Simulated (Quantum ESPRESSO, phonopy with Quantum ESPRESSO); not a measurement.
## CdS (Hawleyite): linear response and finite displacements

Do displaced supercells give the phonons of CdS (Hawleyite) that linear response gives?

Program: Quantum ESPRESSO 7.5. Level of theory: DFT LDA, scalar-relativistic, plane waves, GBRV ultrasoft pseudopotentials. Results are calculated unless marked as measured.

Report form: the programs' logs are mostly left out.

## Step 1: Set-up

It takes space group F-43m (No. 216, cubic). The conventional cell has a = 5.833 Å, b = 5.833 Å, c = 5.833 Å, α = 90.00°, β = 90.00°, γ = 90.00°. Nearest to Cd lie 4 S at 2.53 Å. Nearest to S lie 4 Cd at 2.53 Å. Farther neighbours and most contacts between anions are not listed.

As a file:

```cif
data_structure
_symmetry_space_group_name_H-M 'F-43m'
_symmetry_Int_Tables_number 216
_cell_length_a 5.8330
_cell_length_b 5.8330
_cell_length_c 5.8330
_cell_angle_alpha 90.000
_cell_angle_beta 90.000
_cell_angle_gamma 90.000
_cell_volume 198.46
loop_
_atom_site_label
_atom_site_type_symbol
_atom_site_symmetry_multiplicity
_atom_site_Wyckoff_symbol
_atom_site_fract_x
_atom_site_fract_y
_atom_site_fract_z
_atom_site_occupancy
Cd1 Cd 4 a 0.00000 0.00000 0.00000 1
S1 S 4 d 0.25000 0.25000 0.75000 1
```

## Step 2: A first look

A cheap run with smearing and empty bands tells whether the crystal has a gap, which decides between fixed occupations and smearing later on.

probe.in

```
&control
   calculation = 'scf'
   prefix = 'x'
   outdir = './tmp'
   pseudo_dir = './pseudo'
   tprnfor = .true.
   tstress = .true.
   verbosity = 'high'
/
&system
   ibrav = 0
   nat = 2
   ntyp = 2
   ecutwfc = 40.0
   ecutrho = 240.0
   occupations = 'smearing'
   smearing = 'gaussian'
   degauss = 0.01
/
&electrons
   conv_thr = 1.0d-07
   mixing_beta = 0.7
   electron_maxstep = 100
/
ATOMIC_SPECIES
 Cd    112.4140  Cd.upf
 S      32.0600  S.upf
CELL_PARAMETERS angstrom
    -2.916500000    0.000000000    2.916500000
     0.000000000    2.916500000    2.916500000
    -2.916500000    2.916500000    0.000000000
ATOMIC_POSITIONS crystal
 Cd     0.000000000   0.000000000   0.000000000
 S      0.250000000   0.250000000   0.250000000
K_POINTS automatic
 6 6 6 0 0 0
```

On the command line:

```bash
OMP_NUM_THREADS=1 mpirun -n 4 pw.x -nk 4 -in probe.in > probe.out
```

Elapsed: 2.3 s, on 4 MPI ranks of Arm Neoverse V2, shared host; 9 s of CPU time.

Numbers from this step:

* volume per atom: 24.81 Å³
* pressure: -2.372 GPa
* gap on the k-mesh: 0.8287 eV

A gap of 0.83 eV opens on this mesh, so the crystal is taken as an insulator; the start stands at -2.4 GPa.

## Step 3: Relaxation

The relaxation runs at a cutoff a fifth above that of the response, since stress converges more slowly with the basis than frequencies do. Forces and stress are brought to rest with tight thresholds.

relax.in

```
&control
   calculation = 'vc-relax'
   prefix = 'x'
   outdir = './tmp'
   pseudo_dir = './pseudo'
   tprnfor = .true.
   tstress = .true.
   forc_conv_thr = 2.0d-05
   etot_conv_thr = 1.0d-07
   nstep = 40
/
&system
   ibrav = 0
   nat = 2
   ntyp = 2
   ecutwfc = 48
   ecutrho = 288.0
   occupations = 'fixed'
   nbnd = 11
/
&electrons
   conv_thr = 1.0d-11
   mixing_beta = 0.7
   electron_maxstep = 100
/
&ions
/
&cell
   press_conv_thr = 0.2
/
ATOMIC_SPECIES
 Cd    112.4140  Cd.upf
 S      32.0600  S.upf
CELL_PARAMETERS angstrom
    -2.916500000    0.000000000    2.916500000
     0.000000000    2.916500000    2.916500000
    -2.916500000    2.916500000    0.000000000
ATOMIC_POSITIONS crystal
 Cd     0.000000000   0.000000000   0.000000000
 S      0.250000000   0.250000000   0.250000000
K_POINTS automatic
 8 8 8 0 0 0
```

On the command line:

```bash
OMP_NUM_THREADS=1 mpirun -n 4 pw.x -nk 4 -in relax.in > relax.out
```

Wall time 29 s (4 MPI ranks); 1.9 min of CPU time.

Step by step:

```tsv
step	energy less that of the first step (eV)	largest force (eV/Å)	pressure (GPa)	volume (Å³)
1	0.0000	0.0000	-2.32	49.62
2	-0.0073	0.0000	-1.65	49.03
3	-0.0132	0.0000	-0.57	48.16
4	-0.0140	0.0000	0.03	47.72
5	-0.0140	0.0000	0.00	47.74
6	-0.0140	0.0000	0.00	47.74
7	-0.0109	0.0000	0.12	47.74
```

```tsv
conventional cell, symmetrised	before	after	change
a (Å)	5.833	5.759	-1.3 %
b (Å)	5.833	5.759	-1.3 %
c (Å)	5.833	5.759	-1.3 %
volume (Å³/atom)	24.81	23.87	-3.8 %
```

Final coordinates:

```xyz
2
Lattice="-2.8793 0.0000 2.8793 0.0000 2.8793 2.8793 -2.8793 2.8793 0.0000" Properties=species:S:1:pos:R:3 pbc="T T T"
Cd    0.0000    0.0000    0.0000
S    -1.4397    1.4397    1.4397
```

The last row of the table of steps is pw.x's closing run on a basis chosen anew for the final cell, so its energy can jump.

Read from the output:

```
volume per atom   : 23.87 Å³
pressure          : 0.1160 GPa
gap on the k-mesh : 0.9089 eV
```

The volume changes by -3.8 % from the cell with which this run began.

## Step 4: Relaxing the cell and atoms

A variable-cell run keeps the plane waves of its start, so its end shows a stress on a fresh basis; a second run from that cell removes it.

Changes to relax.in since step 3:

```diff
@@ -34,5 +34,5 @@
 CELL_PARAMETERS angstrom
-    -2.916500000    0.000000000    2.916500000
-     0.000000000    2.916500000    2.916500000
-    -2.916500000    2.916500000    0.000000000
+    -2.879325150    0.000000000    2.879325150
+     0.000000000    2.879325150    2.879325150
+    -2.879325150    2.879325150    0.000000000
 ATOMIC_POSITIONS crystal
```

Elapsed: 23 s, on 4 MPI ranks; 93 s of CPU time.

Little changed from the start: no atom moved by 0.005 Å and no cell edge by 0.1 %.

Read from the output:

```
volume per atom   : 23.91 Å³
pressure          : -0.003000 GPa
gap on the k-mesh : 0.9056 eV
```

## Step 5: Ground state

The response is built on this ground state, so it is converged far tighter than an energy would need. With a gap, occupations are fixed, which also allows the response to an electric field.

scf.in

```
&control
   calculation = 'scf'
   prefix = 'x'
   outdir = './tmp'
   pseudo_dir = './pseudo'
   tprnfor = .true.
   tstress = .true.
/
&system
   ibrav = 0
   nat = 2
   ntyp = 2
   ecutwfc = 40.0
   ecutrho = 240.0
   occupations = 'fixed'
   nbnd = 11
/
&electrons
   conv_thr = 1.0d-12
   mixing_beta = 0.7
   electron_maxstep = 100
/
ATOMIC_SPECIES
 Cd    112.4140  Cd.upf
 S      32.0600  S.upf
CELL_PARAMETERS angstrom
    -2.880990076    0.000000000    2.880990076
     0.000000000    2.880990076    2.880990076
    -2.880990076    2.880990076    0.000000000
ATOMIC_POSITIONS crystal
 Cd     0.000000000   0.000000000   0.000000000
 S      0.250000000   0.250000000   0.250000000
K_POINTS automatic
 8 8 8 0 0 0
```

On the command line:

```bash
OMP_NUM_THREADS=1 mpirun -n 4 pw.x -nk 4 -in scf.in > scf.out
```

Wall time 4.2 s (4 MPI ranks).

Numbers from this step:

```
pressure          : -0.021 GPa
gap on the k-mesh : 0.9054 eV
```

The cell stands at -0.021 GPa, close enough for phonons.

## Step 6: Phonons on a q mesh

Linear response treats each wavevector in the unit cell, with no supercell; the 2×2×2 mesh fixes the range of the force constants to be had.

ph.in

```
phonons
&inputph
   prefix = 'x'
   outdir = './tmp'
   fildyn = 'x.dyn'
   tr2_ph = 1.0d-18
   epsil = .true.
   ldisp = .true.
   nq1 = 2
   nq2 = 2
   nq3 = 2
/
```

On the command line:

```bash
OMP_NUM_THREADS=1 mpirun -n 4 ph.x -nk 4 -in ph.in > ph.out
```

Wall time 3.2 min (4 MPI ranks).

Numbers from this step:

```yaml
miss_of_the_charge_sum_rule: 0.01903 e
largest_acoustic_frequency_at_the_zone_centre_before_the_sum_rule: -8.07 cm⁻¹
highest_optical_zone_centre_mode_no_lo_to_term: 245.2 cm⁻¹
lowest_optical_zone_centre_mode: 245.2 cm⁻¹
mean_high_frequency_dielectric_constant: 7.677
largest_born_charge_in_size_third_of_the_trace: 2.201 e
lowest_mode_on_the_q_mesh_acoustic_ones_at_the_zone_centre_apart: 39.84 cm⁻¹
```

Frequencies (cm⁻¹) at each irreducible wavevector; negative means imaginary. Frequencies by wavevector:

```tsv
q (fractions)	star	mode 1	mode 2	mode 3	mode 4	mode 5	mode 6
0 0 0	1	-8.07	-8.07	-8.07	245.2	245.2	245.2
0 0 -0.5	4	39.84	39.84	138.2	265.1	265.1	308.1
0 -0.5 -0.5	3	51.73	51.73	151.4	287.5	287.5	296.8
```

Born charge (rows field, columns displacement), before the sum rule (e), principal values of the symmetric part by kind of site:

```tsv
atom	atoms with these values	low	middle	high	mean
Cd1	1	2.18	2.18	2.18	2.18
S2	1	-2.20	-2.20	-2.20	-2.20
```

In full for S2:

```
-2.20  0.00  0.00
 0.00 -2.20  0.00
 0.00  0.00 -2.20
```

High-frequency dielectric tensor:

```
7.68 0.00 0.00
0.00 7.68 0.00
0.00 0.00 7.68
```

The acoustic modes at Γ come out as far as 8.1 cm⁻¹ from zero, where they should vanish, a small numerical error; the Born charges miss their sum rule by 0.019 e, which is good.

## Step 7: Force constants in real space

The dynamical matrices of the mesh are Fourier-transformed to force constants in real space, after the long-range dipole part is taken out.

q2r.in

```
&input
   fildyn = 'x.dyn'
   zasr = 'simple'
   flfrc = 'x.fc'
/
```

On the command line:

```bash
q2r.x < q2r.in > q2r.out
```

The job ended after 0.45 s (1 thread).

## Step 8: Interpolated phonon bands

From the force constants any wavevector is cheap; points of the mesh come back as solved, but for the sum rule and, in polar crystals, the LO-TO term at Γ; the rest is interpolation.

matdyn.in

```
&input
   asr = 'simple'
   flfrc = 'x.fc'
   flfrq = 'x.freq'
   flvec = 'x.modes'
   q_in_band_form = .true.
   q_in_cryst_coord = .true.
/
8
  0.0000000   0.0000000   0.0000000  12  ! GAMMA
  0.0000000   0.5000000   0.5000000  12  ! X
  0.0000000   0.6250000   0.3750000   1  ! U
 -0.3750000   0.3750000  -0.0000000  12  ! K
  0.0000000   0.0000000   0.0000000  12  ! GAMMA
 -0.0000000   0.5000000   0.0000000  12  ! L
 -0.2500000   0.5000000   0.2500000  12  ! W
  0.0000000   0.5000000   0.5000000   1  ! X
```

On the command line:

```bash
matdyn.x -in matdyn.in > matdyn.out
```

The job ended after 0.46 s (1 thread).

Numbers from this step:

```
lowest frequency on the path : 0 cm⁻¹
```

Matdyn.x, sum rule simple. Phonon branches along the path, in cm⁻¹:

```tsv
point	branch 1	branch 2	branch 3	branch 4	branch 5	branch 6
Γ	0	0	0	245	245	293
halfway	38	38	109	266	266	294
X	52	52	152	288	288	297
halfway	52	64	148	286	287	297
U	50	84	138	281	286	299
jump to K	50	84	138	281	286	299
halfway	34	66	104	258	268	297
Γ	0	0	0	245	245	293
halfway	30	30	103	255	255	299
L	41	41	138	265	265	308
halfway	49	79	132	274	277	303
W	64	85	134	282	289	298
halfway	58	68	144	284	288	297
X	52	52	152	288	288	297
```

All branches are real along the path.

## Step 9: Sums over the zone

Sums over the zone need many more wavevectors than were solved, so the interpolation is sampled on a dense mesh.

matdyn.in

```
&input
   asr = 'simple'
   flfrc = 'x.fc'
   dos = .true.
   fldos = 'x.dos'
   nk1 = 14
   nk2 = 14
   nk3 = 14
   deltaE = 1.0
/
```

On the command line:

```bash
matdyn.x -in matdyn.in > matdyn.out
```

Elapsed: 2 s, on 1 thread.

Read from the output:

```
share of modes beyond 3i cm⁻¹ on the dense interpolated mesh : 0
zero-point energy per atom                                   : 33.4 meV
heat capacity at 300 K                                       : 23.03 J/(mol atoms K)
vibrational entropy at 300 K                                 : 35.96 J/(mol atoms K)
```

The phonon density of states has structure finer than the step of the table below, so its rows give means over 10 cm⁻¹, whole bins alone (the curve runs from 0 to 308 cm⁻¹). Peaks (cm⁻¹: height): total 52.0: 0.0651, 132.0: 0.0726, 280.0: 0.0825, 300.0: 0.140; Cd 52.0: 0.0558, 86.0: 0.0276, 132.0: 0.0703, 268.0: 0.0111, 300.0: 0.0119; S 280.0: 0.0742, 300.0: 0.129.

Tetrahedra. Table of phonon density of states by wavenumber; means over each step; values in 1/cm⁻¹/cell:

```tsv
wavenumber (cm⁻¹)	total	Cd	S
10	8.0e-4	6.3e-4	1.7e-4
20	0.00394	0.00312	8.2e-4
30	0.0123	0.00993	0.00237
40	0.0395	0.0327	0.00678
50	0.0591	0.0503	0.00886
60	0.0306	0.0263	0.00430
70	0.0226	0.0195	0.00310
80	0.0264	0.0230	0.00343
90	0.0130	0.0113	0.00168
100	0.00428	0.00371	5.8e-4
110	0.00700	0.00622	7.8e-4
120	0.0138	0.0127	0.00110
130	0.0447	0.0430	0.00166
140	0.0193	0.0189	4.2e-4
150	0.00315	0.00312	2.8e-5
160	0	0	0
170	0	0	0
180	0	0	0
190	0	0	0
200	0	0	0
210	0	0	0
220	0	0	0
230	0	0	0
240	2.8e-5	6.0e-6	2.2e-5
250	0.00957	0.00196	0.00761
260	0.0311	0.00569	0.0254
270	0.0671	0.0104	0.0567
280	0.0747	0.00791	0.0668
290	0.0226	0.00248	0.0201
300	0.0875	0.00709	0.0804
```

Harmonic thermodynamic functions per atom, summed over the density of states scaled to three modes an atom; melting is ignored. Thermodynamic functions:

```tsv
T (K)	F_vib (meV/atom)	S (J/mol-atom/K)	C_V (J/mol-atom/K)
0	33.4	0	0
50	32.15	6.452	8.594
100	26.7	14.39	14.78
200	4.89	26.98	21.05
300	-27.98	35.96	23.03
400	-68.89	42.71	23.83
500	-116	48.07	24.22
600	-168.2	52.51	24.44
700	-224.7	56.29	24.57
800	-284.7	59.57	24.66
900	-348	62.48	24.71
1000	-414.1	65.09	24.76
```

At 300 K the heat capacity has reached 92 % of the Dulong-Petit value.

## Step 10: Modes with the sum rule

A rigid shift of the crystal must cost nothing, but grids and finite bases break this; the acoustic sum rule is imposed before the matrix is diagonalised again. With Born charges the intensities follow, and the static dielectric tensor.

dynmat.in

```
&input
   fildyn = 'x.dyn1'
   asr = 'simple'
   fileig = 'dynmat.eig'
   lperm = .true.
/
```

On the command line:

```bash
dynmat.x -in dynmat.in > dynmat.out
```

Run time: 0.45 s. Hardware: 1 thread.

Numbers from this step:

| Item | Value |
| --- | --- |
| highest optical zone-centre mode (no LO-TO term) | 245.3 cm⁻¹ |
| lowest optical zone-centre mode | 245.3 cm⁻¹ |
| mean static dielectric constant | 10.97 |

Unit eigenvectors of the mass-weighted matrix after the sum rule; no LO-TO term. Modes at Γ, with each element's share of the kinetic energy:

```tsv
mode	frequency (cm⁻¹)	symmetry	Cd %	S %
1	0.0	acoustic	78	22
2	0.0	acoustic	78	22
3	0.0	acoustic	78	22
4	245.3	T2	22	78
5	245.3	T2	22	78
6	245.3	T2	22	78
```

Displacements in mode 5 (245.3 cm⁻¹), the largest set to 1:
```
Cd1  0.00  0.00 -0.29
S2   0.00  0.00  1.00
```

Degenerate modes summed, no LO-TO term. Lines of the infrared spectrum (strongest = 100):

```tsv
position (cm⁻¹)	lines merged	label	IR intensity, relative
245	3	T2	100
```

Static dielectric tensor (ions relaxed, fixed cell):

```
10.97  0.00  0.00
 0.00 10.97  0.00
 0.00  0.00 10.97
```

The rule moves no optical mode by more than 0.2 cm⁻¹.

## Step 11: Sum rules set otherwise (asr crystal)

The rule can be imposed in more than one way; the choices should agree where the raw error is small.

dynmat.in

```
&input
   fildyn = 'x.dyn1'
   asr = 'crystal'
   fileig = 'dynmat.eig'
   lperm = .true.
/
```

On the command line:

```bash
dynmat.x -in dynmat.in > dynmat.out
```

It took 0.45 s on 1 thread.

This step gave:

```yaml
highest_optical_zone_centre_mode_no_lo_to_term: 245.1 cm⁻¹
lowest_optical_zone_centre_mode: 245.1 cm⁻¹
mean_static_dielectric_constant: 10.98
```

Zone-centre frequencies as printed; negative means imaginary. Modes:

```tsv
mode	frequency (cm⁻¹)
1	0
2	0
3	0
4	245.1
5	245.1
6	245.1
```

Against the first rule no mode moves by more than 0.2 cm⁻¹.

## Step 12: Sum rules set otherwise: a sum rule for molecules or wires on a crystal

This rule also removes rotations, which suits molecules and not a crystal; it is tried to see the harm.

dynmat.in

```
&input
   fildyn = 'x.dyn1'
   asr = 'zero-dim'
   fileig = 'dynmat.eig'
   lperm = .true.
/
```

On the command line:

```bash
dynmat.x -in dynmat.in > dynmat.out
```

Wall time 0.45 s (1 thread).

The program raised no error, yet the settings are not those of a careful run.

The fault: a sum rule for molecules or wires on a crystal; 2 optical modes are projected out to zero frequency, as if they were rotations, and the static dielectric tensor is spoilt.

For a crystal the rule has to be 'simple' or 'crystal'.

Zone-centre frequencies as printed; negative means imaginary. Modes:

```tsv
mode	frequency (cm⁻¹)
1	0
2	0
3	0
4	0
5	0
6	245.1
```

## Step 13: Modes along a direction of q (1 0 0)

A longitudinal polar mode sets up a macroscopic field that stiffens it; the term hangs on the direction from which q goes to zero.

dynmat.in

```
&input
   fildyn = 'x.dyn1'
   asr = 'simple'
   fileig = 'dynmat.eig'
   q(1) = 1.0
   q(2) = 0.0
   q(3) = 0.0
/
```

On the command line:

```bash
dynmat.x -in dynmat.in > dynmat.out
```

Elapsed: 0.45 s, on 1 thread.

Read from the output:

* highest mode moved by the LO-TO term: 293.2 cm⁻¹

Zone-centre frequencies as printed; negative means imaginary. Modes:

```tsv
mode	frequency (cm⁻¹)
1	0
2	0
3	0
4	245.3
5	245.3
6	293.2
```

The field moves one mode, from 245 to 293 cm⁻¹; the others stay.

## Step 14: The dispersion under another sum rule (asr all)

The sum rule corrects the force constants themselves, so it can shift branches at any wavevector, low ones most.

matdyn.in

```
&input
   asr = 'all'
   flfrc = 'x.fc'
   flfrq = 'x.freq'
   flvec = 'x.modes'
   q_in_band_form = .true.
   q_in_cryst_coord = .true.
/
8
  0.0000000   0.0000000   0.0000000   8  ! GAMMA
  0.0000000   0.5000000   0.5000000   8  ! X
  0.0000000   0.6250000   0.3750000   1  ! U
 -0.3750000   0.3750000  -0.0000000   8  ! K
  0.0000000   0.0000000   0.0000000   8  ! GAMMA
 -0.0000000   0.5000000   0.0000000   8  ! L
 -0.2500000   0.5000000   0.2500000   8  ! W
  0.0000000   0.5000000   0.5000000   1  ! X
```

On the command line:

```bash
matdyn.x -in matdyn.in > matdyn.out
```

The job ended after 0.46 s (1 thread).

At the labelled points the branches move by no more than 1.0 cm⁻¹. The log warns that this rule wants the long-range part of the force constants stored apart (write_lr, read_lr) in a polar crystal, which was not done.

## Step 15: A changed mass

Force constants don't depend on the masses, so an isotope effect costs no new response.

matdyn.in

```
&input
   asr = 'simple'
   flfrc = 'x.fc'
   flfrq = 'x.freq'
   flvec = 'x.modes'
   q_in_band_form = .true.
   q_in_cryst_coord = .true.
   amass(1) = 112.414
   amass(2) = 64.12
/
8
  0.0000000   0.0000000   0.0000000   8  ! GAMMA
  0.0000000   0.5000000   0.5000000   8  ! X
  0.0000000   0.6250000   0.3750000   1  ! U
 -0.3750000   0.3750000  -0.0000000   8  ! K
  0.0000000   0.0000000   0.0000000   8  ! GAMMA
 -0.0000000   0.5000000   0.0000000   8  ! L
 -0.2500000   0.5000000   0.2500000   8  ! W
  0.0000000   0.5000000   0.5000000   1  ! X
```

On the command line:

```bash
matdyn.x -in matdyn.in > matdyn.out
```

The job ended after 0.46 s (1 thread).

Matdyn.x, sum rule simple. Phonon branches along the path, in cm⁻¹:

```tsv
point	branch 1	branch 2	branch 3	branch 4	branch 5	branch 6
Γ	0	0	0	192	192	229
halfway	36	36	102	204	204	222
X	49	49	152	210	216	216
halfway	49	60	147	206	215	220
U	47	79	137	203	213	224
jump to K	47	79	137	203	213	224
halfway	31	61	98	199	206	221
Γ	0	0	0	192	192	229
halfway	27	27	97	198	198	225
L	38	38	136	203	203	222
halfway	45	74	130	203	209	223
W	60	80	134	199	219	222
halfway	55	64	144	204	218	220
X	49	49	152	210	216	216
```

The top of the path falls from 308 to 229 cm⁻¹, a ratio of 0.74; a mode of that atom alone would give 0.71.

## Step 16: Displaced cells

Forces on all atoms of a supercell with one atom moved give a row of the force constants; symmetry keeps the number of cells small.

phonopy's generate_displacements, with the cell and distance of the script printed below, gave the displaced supercells; each was written as a pw.x input.

disp-001.in

```
&control
   calculation = 'scf'
   prefix = 'x'
   outdir = './tmp'
   pseudo_dir = './pseudo'
   tprnfor = .true.
/
&system
   ibrav = 0
   nat = 16
   ntyp = 2
   ecutwfc = 40.0
   ecutrho = 240.0
   occupations = 'fixed'
   nbnd = 74
/
&electrons
   conv_thr = 1.0d-10
   mixing_beta = 0.7
   electron_maxstep = 100
/
ATOMIC_SPECIES
 Cd    112.4140  Cd.upf
 S      32.0600  S.upf
CELL_PARAMETERS angstrom
    -5.761980152    0.000000000    5.761980152
     0.000000000    5.761980152    5.761980152
    -5.761980152    5.761980152    0.000000000
ATOMIC_POSITIONS crystal
 Cd     0.001227194   0.000000000   0.000000000
 Cd     0.500000000   0.000000000   0.000000000
 Cd     0.000000000   0.500000000   0.000000000
 Cd     0.500000000   0.500000000   0.000000000
 Cd     0.000000000   0.000000000   0.500000000
 Cd     0.500000000   0.000000000   0.500000000
 Cd     0.000000000   0.500000000   0.500000000
 Cd     0.500000000   0.500000000   0.500000000
 S      0.125000000   0.125000000   0.125000000
 S      0.625000000   0.125000000   0.125000000
 S      0.125000000   0.625000000   0.125000000
 S      0.625000000   0.625000000   0.125000000
 S      0.125000000   0.125000000   0.625000000
 S      0.625000000   0.125000000   0.625000000
 S      0.125000000   0.625000000   0.625000000
 S      0.625000000   0.625000000   0.625000000
K_POINTS automatic
 4 4 4 0 0 0
```

On the command line:

```bash
OMP_NUM_THREADS=1 pw.x -in disp-001.in > disp-001.out
```

Wall time 17 min (1 thread).

Numbers from this step:

```yaml
gap_on_the_k_mesh: 0.9051 eV
```

## Step 17: Forces on displaced supercells

disp-002.in, as its differences from disp-001.in of step 16:

```diff
@@ -29,3 +29,3 @@
 ATOMIC_POSITIONS crystal
- Cd     0.001227194   0.000000000   0.000000000
+ Cd     0.000000000   0.000000000   0.000000000
  Cd     0.500000000   0.000000000   0.000000000
@@ -37,3 +37,3 @@
  Cd     0.500000000   0.500000000   0.500000000
- S      0.125000000   0.125000000   0.125000000
+ S      0.126227194   0.125000000   0.125000000
  S      0.625000000   0.125000000   0.125000000
```

On the command line:

```bash
OMP_NUM_THREADS=1 pw.x -in disp-002.in > disp-002.out
```

The job ended after 18 min (1 thread).

(Continued in part 2 of 2.)

[Host names and launcher messages were left out of these logs when they were recorded.]

[Logs are printed without paths, hosts, clocks, repeated set-up lines and the standing remarks that a program may print on its own settings, such as how far it seeks lower states.]

[Hosts, paths, dates, database ids (printed as entryN), source tags and the programs' standing remarks are cut or masked in the printed files.]
